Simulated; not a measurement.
# Ewald energy and pressure of the pseudo-ions in grey tin from the ion-sphere model

## Problem

Grey tin has the diamond structure, with two atoms in the primitive cell. A plane-wave calculation of its total energy prints an Ewald term: the electrostatic energy of the pseudo-ions, taken as point charges in a uniform compensating background. Anyone who checks such an output, or writes such a code, needs an independent idea of how large this term should be. The pseudo-ion here carries fourteen elementary charges, because the 4d electrons are treated as valence along with the 5s and 5p electrons.

The atomic volume is a computed one, from a relaxation in the local-density approximation. Starting structures of one or more of the runs came from the Crystallography Open Database.

| quantity | symbol | value | unit | origin |
| --- | --- | --- | --- | --- |
| volume an atom | $V_a$ | 33.926 | Å³ | computed [1] |
| valence charge of the Sn pseudo-ion | $Z$ | 14 | e | property of the data set used in the run |

[1] Computed: unnamed code, plane-wave PAW DFT, LDA; relaxation of a reference phase for chemical potentials.

Constants: $e^2/4\pi\varepsilon_0$ = 14.4 eV Å; 160.22 GPa per eV/Å³.

The runs behind the computed values (settings):

| task | program | k mesh | cutoff | occupations | volume an atom (Å³) |
| --- | --- | --- | --- | --- | --- |
| relaxation | unnamed code | 10×10×10 | 420 eV | fermi-dirac 0.05 eV | 33.926 |

1. Show why a plane-wave code arrives at point ions in a uniform background.
2. Replace the atomic cell by a sphere of equal volume and find the energy per atom.
3. Find the pressure this term exerts, and say what opposes it.
4. Determine on which side of the exact lattice sum the sphere model must lie, and compare the two.

## Solution

### The background left by the missing G = 0 term

Let $\rho_I$ and $\rho_e$ be the charge densities of ions and electrons, with Fourier components $\rho_{\mathbf G}$ in a cell of volume $\Omega$. Poisson's equation gives the potential $\rho_{\mathbf G}/\varepsilon_0G^2$, so the Coulomb energy per cell is

$$E_C=\frac{\Omega}{2\varepsilon_0}\sum_{\mathbf G}\frac{|\rho_{I,\mathbf G}+\rho_{e,\mathbf G}|^2}{G^2}.$$

Expanding the square yields the ion-ion, electron-electron and ion-electron energies. Each diverges at $\mathbf G=0$, but the cell is neutral, $\rho_{I,0}=-\rho_{e,0}$, and the three divergences cancel. The code therefore drops them. (A pseudopotential departs from the Coulomb form near the ion, which leaves a finite $\mathbf G=0$ piece in the ion-electron energy; it does not enter the Ewald term.)

The ion-ion sum without $\mathbf G=0$ is the energy of the density $\rho_I-\rho_{I,0}$, that is, of the ions in a uniform background of opposite charge. The infinite self-energy of each point ion is subtracted.

### One ion in its neutral sphere

The approximation is to replace the polyhedral cell of each atom by a sphere of the same volume:

$$r_s=\left(\frac{3V_a}{4\pi}\right)^{1/3}=\left(\frac{3\times33.926\ \text{Å}^3}{4\pi}\right)^{1/3}=2.0082\ \text{Å}.$$

By Gauss's law a neutral sphere has no field outside itself, so separate spheres do not interact, and the energy per atom is that of one sphere. It has two parts. The first is the attraction between the ion and the background, whose number density of charges is $3Z/4\pi r_s^3$:

$$E_1=-\frac{Ze^2}{4\pi\varepsilon_0}\,\frac{3Z}{4\pi r_s^3}\int_0^{r_s}\frac{4\pi r^2}{r}\,dr=-\frac32\,\frac{Z^2e^2}{4\pi\varepsilon_0r_s},$$

$$E_1=-\frac{1.5\times14^2\times14.4\ \text{eV Å}}{2.0082\ \text{Å}}=-2108.2\ \text{eV}.$$

The second is the self-energy of the background, built up shell by shell. When the radius has reached $r$, the charge number inside is $Z(r/r_s)^3$, and the next shell adds $3Zr^2dr/r_s^3$:

$$E_2=\frac{e^2}{4\pi\varepsilon_0}\int_0^{r_s}\frac{1}{r}\,\frac{Zr^3}{r_s^3}\,\frac{3Zr^2}{r_s^3}\,dr=\frac35\,\frac{Z^2e^2}{4\pi\varepsilon_0r_s},$$

$$E_2=\frac{0.6\times14^2\times14.4\ \text{eV Å}}{2.0082\ \text{Å}}=843.26\ \text{eV}.$$

Together they make

$$E=-\frac{9}{10}\,\frac{Z^2e^2}{4\pi\varepsilon_0r_s}=-2108.2\ \text{eV}+843.26\ \text{eV}=-1264.9\ \text{eV}$$

per atom. The factor $Z^2$ shows how far this depends on the choice of valence electrons: a tin pseudo-ion with only four valence electrons would give a term about twelve times smaller for the same crystal.

### The pressure and what opposes it

Since $r_s\propto V_a^{1/3}$, the energy varies as $V_a^{-1/3}$, and

$$P=-\frac{dE}{dV_a}=\frac{E}{3V_a}=\frac{-1264.9\ \text{eV}}{3\times33.926\ \text{Å}^3}\times160.22\ \frac{\text{GPa}}{\text{eV/Å}^3}=-1991\ \text{GPa}.$$

The negative sign means that the term pulls the crystal together. No experiment sees this pressure, because most of it is cancelled by the Hartree and ion-electron terms. The limit of electrons bound tightly around each ion shows how. Seen from other cells, such a cloud is a point charge $-Ze$ on the ion. If the volume-dependent part of the ion-ion energy is $x$, that of the electron-electron energy is then also $x$, and that of the ion-electron energy is $-2x$; the sum vanishes. Ten of the fourteen electrons here are 4d electrons and come near this limit. What remains is balanced by the kinetic and exchange-correlation energy of the electrons.

### Why the sphere model lies too low

Write $A=Z^2e^2/4\pi\varepsilon_0r_s$, and replace each point ion of the real lattice by a uniform ball of charge $Ze$ and radius $r_s$. The balls and the background together have a field energy $W$ per atom, which cannot be negative. To return to the point ions, three corrections are needed:

- The self-energy of the ball, $\frac35A$, is removed.
- The attraction to the background changes from $-\frac65A$ for a ball (twice the self-energy, with opposite sign) to $-\frac32A$ for a point, a change of $-\frac{3}{10}A$. Outside $r_s$ ball and point have the same potential, so nothing else changes.
- The repulsion between ions rises by an amount $\Delta U$ per atom. It is zero for balls that do not overlap and positive for those that do, since smearing a charge weakens its repulsion at short range.

The exact lattice energy is therefore

$$E_{\text{lattice}}=-\frac{9}{10}A+W+\Delta U\ \ge\ -\frac{9}{10}A.$$

This is the Lieb–Narnhofer bound: the ion-sphere energy can never lie above the lattice sum.

In the diamond lattice the two positive terms are not small. The cubic cell holds eight atoms, so its edge is $2V_a^{1/3}$ and the nearest-neighbour distance is $\frac{\sqrt3}{2}V_a^{1/3}\approx0.87\,V_a^{1/3}$. The diameter of the sphere is about $1.2\,V_a^{1/3}$. Neighbouring spheres overlap strongly, and the open parts of the structure are left uncovered.

| quantity | this estimate | held against | unit | estimate less reference |
| --- | --- | --- | --- | --- |
| electrostatic energy an atom, against the Ewald sum of the run | −1264.9 | −1174.1 (a) | eV | −91 (−7.7 %) |

(a) Full calculation, as in [1].

The reference is the Ewald sum of the run, an exact lattice sum for the same charge and volume. The estimate lies 91 eV below it, or 7.7 % of its magnitude, on the side the bound requires. Any error of the density functional in the atomic volume is common to both values, so the miss is due to the shape of the cell alone. The lattice sum also scales as $V_a^{-1/3}$ when the crystal is expanded uniformly, so the pressure is too negative by the same fraction.

### Use of the number

The estimate serves as a check on a calculation. A printed Ewald energy per atom more negative than the ion-sphere value points to a wrong charge, volume or unit. An energy per cell mistaken for one per atom is off by a factor of two, and a confusion between four and fourteen valence electrons by far more; for such checks an error of 8 % is harmless.

It cannot serve to compare crystal structures. Their energies commonly differ by tenths of an electronvolt per atom or less, while half a per cent of this term is already about 6 eV. To hold the total energy to a millielectronvolt, the Ewald term must be right to about one part in a million, which requires the exact lattice sum.

Run time: 23 s on 1 thread of Arm Neoverse V2, shared host (cell relaxation, LDA, Sn, 2 atoms, k-mesh 10×10×10, cutoff 420 eV).
